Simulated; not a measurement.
**Magnetic state of FeP from several starts**

Does FeP prefer parallel or opposed moments?

Calculated with an electronic-structure code; PBE; plane-wave spin-polarised DFT, collinear, PAW, self-consistent single point; PAW set soft_1.

**Measured values to reproduce.**

For FeP, MnP-type orthorhombic, helimagnetic (earlier literature work), “Anisotropic hyperfine interactions in FeP studied by 57Fe Mossbauer spectroscopy and 31P NMR” (2015, arxiv:1509.06953) quotes earlier work: moment (Fe1 moment in the two-site helical model) 0.37 μB [literature value from one of two magnetic models that the neutron data could not …].

This is a report of a sequence of runs, with most program output left out.

## (1) The structure

The structure is orthorhombic, space group Pnma (No. 62). Conventional cell: a = 5.187 Å, b = 3.093 Å, c = 5.793 Å, α = 90.00°, β = 90.00°, γ = 90.00°. Fe has 6 P at 2.26 to 2.35 Å nearest. Nearest to P lie 6 Fe at 2.26 to 2.35 Å. Farther neighbours are not listed.

Structure file:

```cif
data_structure
_symmetry_space_group_name_H-M 'P 1'
_symmetry_Int_Tables_number 1
_cell_length_a 5.1870
_cell_length_b 3.0930
_cell_length_c 5.7930
_cell_angle_alpha 90.000
_cell_angle_beta 90.000
_cell_angle_gamma 90.000
_cell_volume 92.94
loop_
_atom_site_label
_atom_site_type_symbol
_atom_site_fract_x
_atom_site_fract_y
_atom_site_fract_z
_atom_site_occupancy
Fe1 Fe 0.99500 0.75000 0.20000 1
Fe2 Fe 0.00500 0.25000 0.80000 1
Fe3 Fe 0.50500 0.25000 0.70000 1
Fe4 Fe 0.49500 0.75000 0.30000 1
P5 P 0.81000 0.75000 0.57000 1
P6 P 0.19000 0.25000 0.43000 1
P7 P 0.69000 0.25000 0.07000 1
P8 P 0.31000 0.75000 0.93000 1
```

## (2) Run 1 (ferro ++++)

The first start has every moment pointing the same way.

input.yaml reads:

```yaml
crystal:
  lattice:
    - [5.187, 0.0, 0.0]
    - [0.0, 3.093, 0.0]
    - [0.0, 0.0, 5.793]
  atoms:
    - { symbol: Fe, position: [0.995, 0.75, 0.2], spin: 2.8 }
    - { symbol: Fe, position: [0.005, 0.25, 0.8], spin: 2.8 }
    - { symbol: Fe, position: [0.505, 0.25, 0.7], spin: 2.8 }
    - { symbol: Fe, position: [0.495, 0.75, 0.3], spin: 2.8 }
    - { symbol: P, position: [0.81, 0.75, 0.57] }
    - { symbol: P, position: [0.19, 0.25, 0.43] }
    - { symbol: P, position: [0.69, 0.25, 0.07] }
    - { symbol: P, position: [0.31, 0.75, 0.93] }
magnetization:
  spin_polarized: true
kpoints:
  mp_grid: { grid: [6, 10, 6] }
hamiltonian:
  xc: pbe
  pseudopotentials: { kind: paw, paw: { folder: soft_1 } }
scf:
  occupations: { method: fermi_dirac, width: 0.05 }
  lower_state_search: "off"
checkpoint:
  write: ground.run
  compress: false
  write_wavefunctions: false
  write_every: 100000
```

On the command line:

```console
$ dft run input.yaml --threads 4 --pin off --max-ram 15360MiB --backend cpu --events-out ev --progress --plain --runs-dir out
```

Wall time 25 s (4 threads of Arm Neoverse V2, shared host); peak memory 0.86 GiB.

Site moment by atom:

| atom | site moment (μB) |
| --- | --- |
| Fe1 | 0.455 |
| Fe2 | 0.455 |
| Fe3 | 0.455 |
| Fe4 | 0.455 |
| P5 | -0.021 |
| P6 | -0.021 |
| P7 | -0.021 |
| P8 | -0.021 |

The run ends ferromagnetic, with moments up to 0.455 μB.

## (3) Run 2 (antiferro ++−−)

Opposed moments come next; the k mesh has the same density, so that energies compare.

input.yaml, the sections that differ from step 2:

```yaml
crystal:
  lattice:
    - [5.187, 0.0, 0.0]
    - [0.0, 3.093, 0.0]
    - [0.0, 0.0, 5.793]
  atoms:
    - { symbol: Fe, position: [0.995, 0.75, 0.2], spin: 2.8 }
    - { symbol: Fe, position: [0.005, 0.25, 0.8], spin: 2.8 }
    - { symbol: Fe, position: [0.505, 0.25, 0.7], spin: -2.8 }
    - { symbol: Fe, position: [0.495, 0.75, 0.3], spin: -2.8 }
    - { symbol: P, position: [0.81, 0.75, 0.57] }
    - { symbol: P, position: [0.19, 0.25, 0.43] }
    - { symbol: P, position: [0.69, 0.25, 0.07] }
    - { symbol: P, position: [0.31, 0.75, 0.93] }
output:
  write_density: true
  write_potential: true
  elf: true
  volumetric_format: npy
# magnetization, kpoints, hamiltonian, scf, checkpoint: as in step 2
```

Run time: 46 s. Hardware: 4 threads; peak memory 1 GiB.

Site moment by atom:

| atom | site moment (μB) |
| --- | --- |
| Fe1 | 0.625 |
| Fe2 | 0.625 |
| Fe3 | -0.626 |
| Fe4 | -0.626 |
| P5 | -0.004 |
| P6 | -0.004 |
| P7 | 0.004 |
| P8 | 0.004 |

The run ends antiferromagnetic, with moments up to 0.626 μB, 5.47 meV an atom below the first run in free energy.

Spin density in the ac plane at fractional y = 0.250, with atoms of Fe and P within 0.2 Å of it.

Ten even steps from '0' (-1.1 e/Å³) to '9' (1.1 e/Å³), each cell a mean:
```
55444444444445
65544444444455
97544444444457
86544421344457
55444420244455
44444443344444
44444444444444
44444444444444
44444444444444
44444444444444
44444444444444
44444444444444
44444444444444
44444444444444
44444444444444
```
Columns run along a (5.2 Å), rows up along c (5.8 Å). Atoms in or near the plane, at fractional coordinates: Fe at (0.00, 0.80), Fe at (0.50, 0.70), P at (0.19, 0.43), P at (0.69, 0.07).

Valence density in the ac plane at fractional y = 0.250, with atoms of Fe and P within 0.2 Å of it. It is the smooth field of the valence electrons, not physical close to the nuclei.

Values in e/Å³, 15 rows by 14 columns, each cell a mean:
```
 1  1  0  0  0  0  0  0  1  1  1  1  1  1
 9  4  1  0  0  0  0  1  1  1  0  1  1  6
27 11  1  0  0  1  2  3  1  0  0  0  3 16
18  7  1  0  0  2 12 19  8  1  0  0  2 11
 3  1  0  0  0  3 16 26 10  1  0  0  1  2
 1  1  1  1  1  1  6  9  4  1  0  0  0  0
 0  1  1  1  1  1  1  1  1  0  0  0  0  0
 0  1  0  0  1  1  0  0  0  0  0  0  0  0
 0  1  0  0  1  1  0  0  0  0  0  0  0  0
 0  1  1  1  1  0  0  0  0  0  0  0  0  0
 0  0  1  0  0  0  0  0  0  0  0  0  0  0
 0  0  0  0  0  0  0  0  0  1  0  0  0  0
 0  0  0  0  0  0  0  0  1  1  1  1  0  0
 0  0  0  0  0  0  0  0  1  0  0  1  1  0
 0  0  0  0  0  0  0  0  1  0  0  1  1  0
```
Columns run along a (5.2 Å), rows up along c (5.8 Å). Atoms in or near the plane, at fractional coordinates: Fe at (0.00, 0.80), Fe at (0.50, 0.70), P at (0.19, 0.43), P at (0.69, 0.07).

ELF in the ac plane at fractional y = 0.250, with atoms of Fe and P within 0.2 Å of it. It is the smooth field of the valence electrons, not physical close to the nuclei.

Ten even steps from '0' (0.03) to '9' (0.87), each cell a mean:
```
11222236888841
54223223577424
96122133223227
84122268512226
32232279612213
35774245422322
68888422222212
65127742111002
63005852110002
77336642210013
68766433443223
34432236876643
22100037733664
21100026300585
21110026512774
```
Columns run along a (5.2 Å), rows up along c (5.8 Å). Atoms in or near the plane, at fractional coordinates: Fe at (0.00, 0.80), Fe at (0.50, 0.70), P at (0.19, 0.43), P at (0.69, 0.07).

## (4) Run 3 (antiferro +−+−)

The density is converged from the given moments; the state reached depends on that start.

input.yaml, the sections that differ from step 3:

```yaml
crystal:
  lattice:
    - [5.187, 0.0, 0.0]
    - [0.0, 3.093, 0.0]
    - [0.0, 0.0, 5.793]
  atoms:
    - { symbol: Fe, position: [0.995, 0.75, 0.2], spin: 2.8 }
    - { symbol: Fe, position: [0.005, 0.25, 0.8], spin: -2.8 }
    - { symbol: Fe, position: [0.505, 0.25, 0.7], spin: 2.8 }
    - { symbol: Fe, position: [0.495, 0.75, 0.3], spin: -2.8 }
    - { symbol: P, position: [0.81, 0.75, 0.57] }
    - { symbol: P, position: [0.19, 0.25, 0.43] }
    - { symbol: P, position: [0.69, 0.25, 0.07] }
    - { symbol: P, position: [0.31, 0.75, 0.93] }
# magnetization, kpoints, hamiltonian, scf, checkpoint: as in step 3
# output: removed
```

The job ended after 47 s (4 threads; peak memory 0.88 GiB).

Site moment by atom:

| atom | site moment (μB) |
| --- | --- |
| Fe1 | 0.718 |
| Fe2 | -0.718 |
| Fe3 | 0.718 |
| Fe4 | -0.718 |
| P5 | 0.000 |
| P6 | 0.000 |
| P7 | 0.000 |
| P8 | 0.000 |

The run ends antiferromagnetic, with moments up to 0.718 μB, 9.22 meV an atom below the first run in free energy.

## (5) Order 4, typed as antiferro +−−+

Changes to input.yaml since step 4:

```diff
@@ -8,4 +8,4 @@
     - { symbol: Fe, position: [0.005, 0.25, 0.8], spin: -2.8 }
-    - { symbol: Fe, position: [0.505, 0.25, 0.7], spin: 2.8 }
-    - { symbol: Fe, position: [0.495, 0.75, 0.3], spin: -2.8 }
+    - { symbol: Fe, position: [0.505, 0.25, 0.7], spin: -2.8 }
+    - { symbol: Fe, position: [0.495, 0.75, 0.3], spin: 2.8 }
     - { symbol: P, position: [0.81, 0.75, 0.57] }
```

Run time: 42 s. Hardware: 4 threads; peak memory 0.88 GiB.

The run ends antiferromagnetic, with moments up to 0.600 μB, 7.77 meV an atom below the first run in free energy.

## (6) Run 5 (ferri +++−)

input.yaml, the sections that differ from step 5:

```yaml
crystal:
  lattice:
    - [5.187, 0.0, 0.0]
    - [0.0, 3.093, 0.0]
    - [0.0, 0.0, 5.793]
  atoms:
    - { symbol: Fe, position: [0.995, 0.75, 0.2], spin: 2.8 }
    - { symbol: Fe, position: [0.005, 0.25, 0.8], spin: 2.8 }
    - { symbol: Fe, position: [0.505, 0.25, 0.7], spin: 2.8 }
    - { symbol: Fe, position: [0.495, 0.75, 0.3], spin: -2.8 }
    - { symbol: P, position: [0.81, 0.75, 0.57] }
    - { symbol: P, position: [0.19, 0.25, 0.43] }
    - { symbol: P, position: [0.69, 0.25, 0.07] }
    - { symbol: P, position: [0.31, 0.75, 0.93] }
# magnetization, kpoints, hamiltonian, scf, checkpoint: as in step 5
```

Elapsed: 65 s, on 4 threads; peak memory 1 GiB; 4.3 min of CPU time.

The run ends ferrimagnetic, with moments up to 0.725 μB, 5.54 meV an atom below the first run in free energy.

## (7) Ranking

Lowest of the starts tried; no proof of the ground state. Ranking, by row:

| typed order | final state | order kept | energy over the lowest (meV an atom) | energy (meV a magnetic atom) | largest moment (μB) | net moment (μB a cell) | atoms |
| --- | --- | --- | --- | --- | --- | --- | --- |
| antiferro +-+- | antiferromagnetic | yes | 0 | 0 | 0.718 | 0 | 8 |
| antiferro +--+ | antiferromagnetic | yes | 1.45 | 2.899 | 0.6 | 0 | 8 |
| ferri +++- | ferrimagnetic | yes | 3.674 | 7.347 | 0.725 | 0.887 | 8 |
| antiferro ++-- | antiferromagnetic | yes | 3.743 | 7.486 | 0.626 | 0 | 8 |
| ferro ++++ | ferromagnetic | yes | 9.215 | 18.43 | 0.455 | 1.716 | 8 |

## (8) Do the couplings give these energies?

Couplings from a run on the lowest state (constrained moments), the nearest shells, then any above a tenth of the largest J:

| pair | distance (Å) | mean J (meV) | range within the shell (meV) |
| --- | --- | --- | --- |
| Fe–Fe | 2.66 | -5.04 | 0 |
| Fe–Fe | 2.79 | -0.512 | 0 |
| Fe–Fe | 3.09 | 13.8 | 0 |
| Fe–Fe | 3.80 | -3.96 | 0 |
| Fe–Fe | 4.08 | 0.335 | 0 |
| Fe–Fe | 4.15 | -0.656 | 0 |
| Fe–Fe | 4.22 | -0.650 | 0 |
| Fe–Fe | 5.19 | -0.787 | 0.014 |
| Fe–Fe | 6.19 | 1.78 | 0 |

With E = −Σ J e·e over ordered pairs, summed pair by pair out to 8.26 Å, the orders cost (meV a magnetic atom):

| typed order | self-consistent | from the couplings |
| --- | --- | --- |
| antiferro +-+- | 0.0 | 0.0 |
| antiferro +--+ | 2.9 | 4.9 |
| ferri +++- | 7.3 | 11.5 |
| antiferro ++-- | 7.5 | 7.3 |
| ferro ++++ | 18.4 | 33.8 |

## (9) Outcome

| Quantity | Value |
| --- | --- |
| lowest state found | antiferromagnetic (typed antiferro +−+−) |
| largest site moment in that state | 0.718 μB |
| net moment a cell in that state | 0 μB |
| next state | antiferromagnetic, 2.90 meV a magnetic atom higher |

In words: Of the runs that finished, the antiferromagnetic state from the start «antiferro +−+−» lies lowest, with moments up to 0.718 μB, 2.9 meV a magnetic atom below the next, another antiferromagnetic state. A coupling run on the lowest state with moments reads a negative rotation (-2.3 meV a cell at q = (0.00, 0.00, 0.17) of its cell, a point of a coarse mesh), so another order, collinear or not, may lie lower; for orders in the ranking the self-consistent energies outweigh this reading. The couplings rank the orders otherwise than the self-consistent runs; why was not tested.

**Limits.** Only free energies at a smearing of 0.05 eV are compared; with states at the Fermi level the differences shift at zero width. Only 5 distinct end states were reached, which is no proof of the ground state: further patterns and wavevectors are not in the ranking. Computed site moments are spin alone, inside a sphere; measured ones hold the orbital part as well. The cell is a database entry; whether it is the phase that this substance takes at low temperature was not checked, so the results belong to this structure alone. The program's own search for lower states was off in the run that this rests on.

Calculation against experiment:

| quantity | measured | PBE |
| --- | --- | --- |
| moment (Fe) (μB) | 0.37 | 0.72 (+94.0 %) |

Measured values from arxiv:1509.06953 (2015).

**Verdict.** The moment is off by +94.0 %. No cell relaxation is part of this session.

[Logs and program files are shortened in this print: banners, set-up blocks, solver, clock and traceback lines can be left out without a mark of their own.]

[Logs are printed without paths, hosts, clocks, repeated set-up lines and the standing remarks that a program may print on its own settings, such as how far it seeks lower states.]

[Hosts, paths, dates, database ids (printed as entryN), source tags and the programs' standing remarks are cut or masked in the printed files.]

[Where a cell is said to come from a database of computed structures, the database is the Materials Project.]
